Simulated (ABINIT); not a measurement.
# A GW chain in ABINIT: GaP (F-43m), part 3 of 3

Wanted: ground state, empty states, screening and self-energy for GaP (F-43m).

ABINIT 10.8.3; LDA and many-body steps on it, plane waves. Known limits of the many-body steps: not at the basis limit; no spin-orbit coupling; coarse k mesh.

So far. Step 4 (Empty states on the mesh, 4×4×4 mesh, 173 bands): On this mesh the gap is 1.490 eV. Step 5 (Screening, 4×4×4 mesh, 165 bands, screening to 264 eV): Local fields lower ε∞ by 8 %. On a Γ-centred mesh this coarse the value itself is usually too large, while a short band sum pulls it down.

## Step 6: Self-energy, 4×4×4 mesh, 165 bands, screening to 264 eV

The self-energy is evaluated for the states that the input lists, and the levels follow from it, in one-shot runs by the linearised quasiparticle equation.

This step: G0W0 on LDA, plane waves, norm-conserving pseudopotentials.

run.abi

```
acell 3*1.0 Angstrom
rprim 
  0.000000000000 2.725250000000 2.725250000000
  2.725250000000 0.000000000000 2.725250000000
  2.725250000000 2.725250000000 0.000000000000
ntypat 2
znucl 31 15
natom 2
typat 1 2
xred 
  0.000000000000 0.000000000000 0.000000000000
  0.250000000000 0.250000000000 0.250000000000
pp_dirpath "pseudos"
pseudos "Ga.upf, P.upf"
ecut 45
ngkpt 4 4 4
nshiftk 1
shiftk 0 0 0
kptopt 1
chksymbreak 0
istwfk *1
occopt 1
irdwfk 1
optdriver 4
nband 165
gwcalctyp 0
ecutsigx 45
symsigma 1
nkptgw 3
kptgw 
  0.0000000000 0.0000000000 0.0000000000
  0.5000000000 0.0000000000 0.0000000000
  0.5000000000 0.5000000000 0.0000000000
bdgw 
  11 17
  12 16
  12 15
ecuteps 9.7
irdscr 1
ppmodel 1
indata_prefix "in"
outdata_prefix "out"
tmpdata_prefix "tmp"
```

Command:

```
$ OMP_NUM_THREADS=1 mpirun -n 4 abinit run.abi > log
```

Numbers of over 12 decimals in the logs are rounded to 6 here.

What it wrote:

```text
.Version 10.8.3 of ABINIT. v10.8.2 released Aug 2026.

 Symmetries : space group F-4 3 m (#216); Bravais cF (face-center cubic)
[... echo of the input left out ...]
== DATASET  1 ==================================================================
-   mpi_nproc: 4, omp_nthreads: 1 (-1 if OMP is not activated)

--- !DatasetInfo
iteration_state: {dtset: 1, }
dimensions: {natom: 2, nkpt: 8, mband: 165, nsppol: 1, nspinor: 1, nspden: 1, mpw: 3972, }
cutoff_energies: {ecut:  45.0, pawecutdg:  -1.0, }
electrons: {nelect:   2.60000000E+01, charge:   0.00000000E+00, occopt:   1.00000000E+00, tsmear:   1.00000000E-02, }

 SIGMA: Calculation of the GW corrections

 Based on a program developped by R.W. Godby, V. Olevano, G. Onida, and L. Reining.
 Incorporated in ABINIT by V. Olevano, G.-M. Rignanese, and M. Torrent.
.Using double precision arithmetic ; gwpc =  8

[... cell and pseudopotentials left out ...]
--------------------------------------------------------------------------------

 ==== K-mesh for the wavefunctions ====
 Number of points in the irreducible wedge :     8
[... list of points left out ...]
 Together with 24 symmetry operations and time-reversal symmetry
 yields    64 points in the full Brillouin Zone.

 ==== Q-mesh for screening function ====
 Number of points in the irreducible wedge :     8
[... list of points left out ...]
 Together with 24 symmetry operations and time-reversal symmetry
 yields    64 points in the full Brillouin Zone.

 vcoul_init : cutoff-mode = AUXILIARY_FUNCTION
 q-points for optical limit:   1
     1)      0.000010    0.000020    0.000030
 setmesh: FFT mesh size selected  =    45x   45x   45
          total number of points  =        91125

 Number of electrons calculated from density =   26.0000; Expected =   26.0000
 average of density, n =  0.095176
 r_s =    1.3587
 omega_plasma =   29.7591 [eV]

 === KS Band Gaps ===
  >>>> For spin  1
   Minimum direct gap =   1.5896 [eV], located at k-point      :   0.0000  0.0000  0.0000
   Fundamental gap    =   1.4901 [eV], Top of valence bands at :   0.0000  0.0000  0.0000
                                       Bottom of conduction at :   0.5000  0.0000  0.0000
 SIGMA fundamental parameters:
 PLASMON POLE MODEL  1
 number of plane-waves for SigmaX                 3839
 number of plane-waves for SigmaC and W            411
 number of plane-waves for wavefunctions          3839
 number of bands                                   165
 number of independent spin polarizations            1
 number of spinorial components                      1
 number of k-points in IBZ                           8
 number of q-points in IBZ                           8
 number of symmetry operations                      24
 number of k-points in BZ                           64
 number of q-points in BZ                           64
 number of frequencies for dSigma/dE                 9
 frequency step for dSigma/dE [eV]                0.25
 number of omega for Sigma on real axis              0
 max omega for Sigma on real axis  [eV]           0.00
 zcut for avoiding poles [eV]                     0.10

 EPSILON^-1 parameters (SCR file):
 dimension of the eps^-1 matrix on file            411
 dimension of the eps^-1 matrix used               411
 number of plane-waves for wavefunctions          3839
 number of bands                                   165
 number of q-points in IBZ                           8
 number of frequencies                               2
 number of real frequencies                          1
 number of imag frequencies                          1

 matrix elements of self-energy operator (all in [eV])

 Perturbative Calculation

--- !SelfEnergy_ee
iteration_state: {dtset: 1, }
kpoint     : [   0.000,    0.000,    0.000, ]
spin       : 1
KS_gap     :    1.590
QP_gap     :    2.648
Delta_QP_KS:    1.058
data: !SigmaeeData |
     Band     E0 <VxcDFT>   SigX SigC(E0)      Z dSigC/dE  Sig(E)    E-E0       E
       11   5.080 -13.243 -15.212   1.031   0.782  -0.279 -13.976  -0.733   4.346
       12   5.080 -13.243 -15.212   1.031   0.782  -0.279 -13.976  -0.733   4.346
       13   5.080 -13.243 -15.212   1.031   0.782  -0.279 -13.976  -0.733   4.346
       14   6.669 -13.070  -8.220  -4.437   0.788  -0.269 -12.745   0.325   6.994
       15   8.868 -11.691  -6.765  -4.430   0.795  -0.257 -11.296   0.394   9.262
       16   8.868 -11.691  -6.765  -4.430   0.795  -0.257 -11.296   0.394   9.262
       17   8.868 -11.691  -6.765  -4.430   0.795  -0.257 -11.296   0.394   9.262

--- !SelfEnergy_ee
iteration_state: {dtset: 1, }
kpoint     : [   0.500,    0.000,    0.000, ]
spin       : 1
KS_gap     :    2.621
QP_gap     :    3.637
Delta_QP_KS:    1.016
data: !SigmaeeData |
     Band     E0 <VxcDFT>   SigX SigC(E0)      Z dSigC/dE  Sig(E)    E-E0       E
       12   3.949 -12.695 -14.984   1.386   0.780  -0.283 -13.399  -0.704   3.245
       13   3.949 -12.695 -14.984   1.386   0.780  -0.283 -13.399  -0.704   3.245
       14   6.570 -12.268  -7.743  -4.133   0.796  -0.257 -11.956   0.312   6.882
       15   9.708 -11.283  -6.220  -4.665   0.794  -0.260 -10.967   0.316  10.025
       16   9.708 -11.283  -6.220  -4.665   0.794  -0.260 -10.967   0.316  10.025

--- !SelfEnergy_ee
iteration_state: {dtset: 1, }
kpoint     : [   0.500,    0.500,    0.000, ]
spin       : 1
KS_gap     :    4.208
QP_gap     :    5.050
Delta_QP_KS:    0.842
data: !SigmaeeData |
     Band     E0 <VxcDFT>   SigX SigC(E0)      Z dSigC/dE  Sig(E)    E-E0       E
       12   2.370 -11.897 -14.703   1.887   0.775  -0.291 -12.609  -0.712   1.658
       13   2.370 -11.897 -14.703   1.887   0.775  -0.291 -12.609  -0.712   1.658
       14   6.578 -10.110  -5.956  -3.992   0.807  -0.239  -9.980   0.130   6.708
       15   6.756 -11.235  -6.908  -4.039   0.801  -0.249 -11.004   0.230   6.987

== END DATASET(S) ==============================================================
================================================================================

 -outvars: echo values of variables after computation  --------
           etotal      0.0000000000E+00
            nband         165
             nkpt           8
          spgroup         216
 [... the other variables as echoed above ...]

 Calculation completed.
```

Elapsed: 51 s, on 4 MPI ranks of Arm Neoverse V2, shared host; peak memory 1.4 GiB; 3.4 min of CPU time.

Numbers from this step:

```yaml
g0w0_gap_on_the_points_computed: 2.362 eV
starting_gap_on_the_mesh: 1.490 eV
k_of_the_valence_top: 0, 0, 0
k_of_the_conduction_bottom: 0.5, 0.5, 0
z_at_the_valence_top: 0.782
z_at_the_conduction_bottom: 0.807
least_direct_g0w0_gap_on_the_computed_points: 2.648 eV
```

The gap on the mesh goes from 1.49 eV to 2.36 eV, a correction of +0.87 eV.

Limits: finite bands, cutoff and mesh; no spin-orbit coupling; coarse k mesh. v1 is the top filled band, c1 the lowest empty one. The levels before and after the correction (eV, zero at the valence-band top of each column):

```csv
,conduction bottom,valence top
Kohn-Sham,1.49,0.00
G0W0,2.36,0.00
```

```csv
,level,energy (eV)
Kohn-Sham,Γ v3-v1,0.000
Kohn-Sham,Γ c1,1.590
Kohn-Sham,Γ c2-c4,3.788
Kohn-Sham,(0.5 0.5 0) v2-v1,-2.710
Kohn-Sham,(0.5 0.5 0) c1,1.499
Kohn-Sham,(0.5 0.5 0) c2,1.677
G0W0,Γ v3-v1,0.000
G0W0,Γ c1,2.648
G0W0,Γ c2-c4,4.916
G0W0,(0.5 0.5 0) v2-v1,-2.688
G0W0,(0.5 0.5 0) c1,2.362
G0W0,(0.5 0.5 0) c2,2.641
```

## Step 7: Where the time went

Times are wall times on 4 MPI ranks of Arm Neoverse V2, shared host, good to a factor of about two.

```csv
step,time,share,memory (GiB)
ground state,13 s,5 %,0.32
bands along the symmetry lines,19 s,7 %,0.33
empty states on the mesh,98 s,37 %,3.6
screening,80 s,31 %,1.3
self-energy,51 s,20 %,1.4
```

## Step 8: Results

```json
{
 "LDA gap": "1.44 eV, indirect",
 "G0W0 gap on the mesh": "2.36 eV",
 "G0W0 gap over the zone (rigid shift)": "2.31 eV",
 "GW settings": "4×4×4 mesh, 165 bands, screening to 264 eV, Godby-Needs plasmon pole",
 "known limits": "not at the basis limit; no spin-orbit coupling; coarse k mesh"
}
```

What this shows: G0W0 moves the gap on the mesh from 1.49 eV to 2.36 eV (+0.87 eV), with Z of 0.78 and 0.81 at the edges. The mesh misses the band edges by 0.05 eV in all; a rigid shift gives 2.31 eV for the zone. Local fields lower the RPA ε∞ on this mesh from 22.95 to 21.20; a Γ-centred mesh this coarse tends to raise both, most where the direct gap is narrow, while a short band sum lowers them. Only 3 of the mesh's irreducible points were corrected, so a valley elsewhere could overtake. Against experiment, by G0W0@LDA: the gap of 2.31 eV lies +0.06 eV from the measured 2.25 ± 0.04 eV (indirect, 300 K, on Si, 2020). The calculation has static nuclei and no excitons; a measured gap holds zero-point and thermal motion, which mostly lowers it. Bands and cutoff are finite, so the gap is not at the basis limit. The miss can reach some tenths of an eV and take either sign; the mesh is an error of its own. In the G0W0 run levels were corrected at 3 k points alone, so a gap called «on the mesh» is the least over those, and an edge elsewhere would be missed. The 4×4×4 mesh is coarse for this cell, which bears on the long-range parts of exchange and screening. The many-body steps are scalar-relativistic: spin-orbit coupling is not in them.

[Paths, hosts, dates, memory and timing lines, banners, echoed tables and standing remarks are left out of the program output.]

[Logs are printed without paths, hosts, clocks, repeated set-up lines and the standing remarks that a program may print on its own settings, such as how far it seeks lower states.]

[Runs of the session that timed out or met a known fault of the program may be left out.]

[Hosts, paths, dates, database ids (printed as entryN), source tags and the programs' standing remarks are cut or masked in the printed files.]

[G0W0 gaps are taken among the corrected bands and points alone; a level outside them can change the order at an edge.]

[Where the unnamed code stands beside ABINIT at settings called matched, ABINIT's density can come from a denser mesh and the files from another edition; pairs whose starting gaps differed by over 0.03 eV were left out, so agreement reads better than it is.]
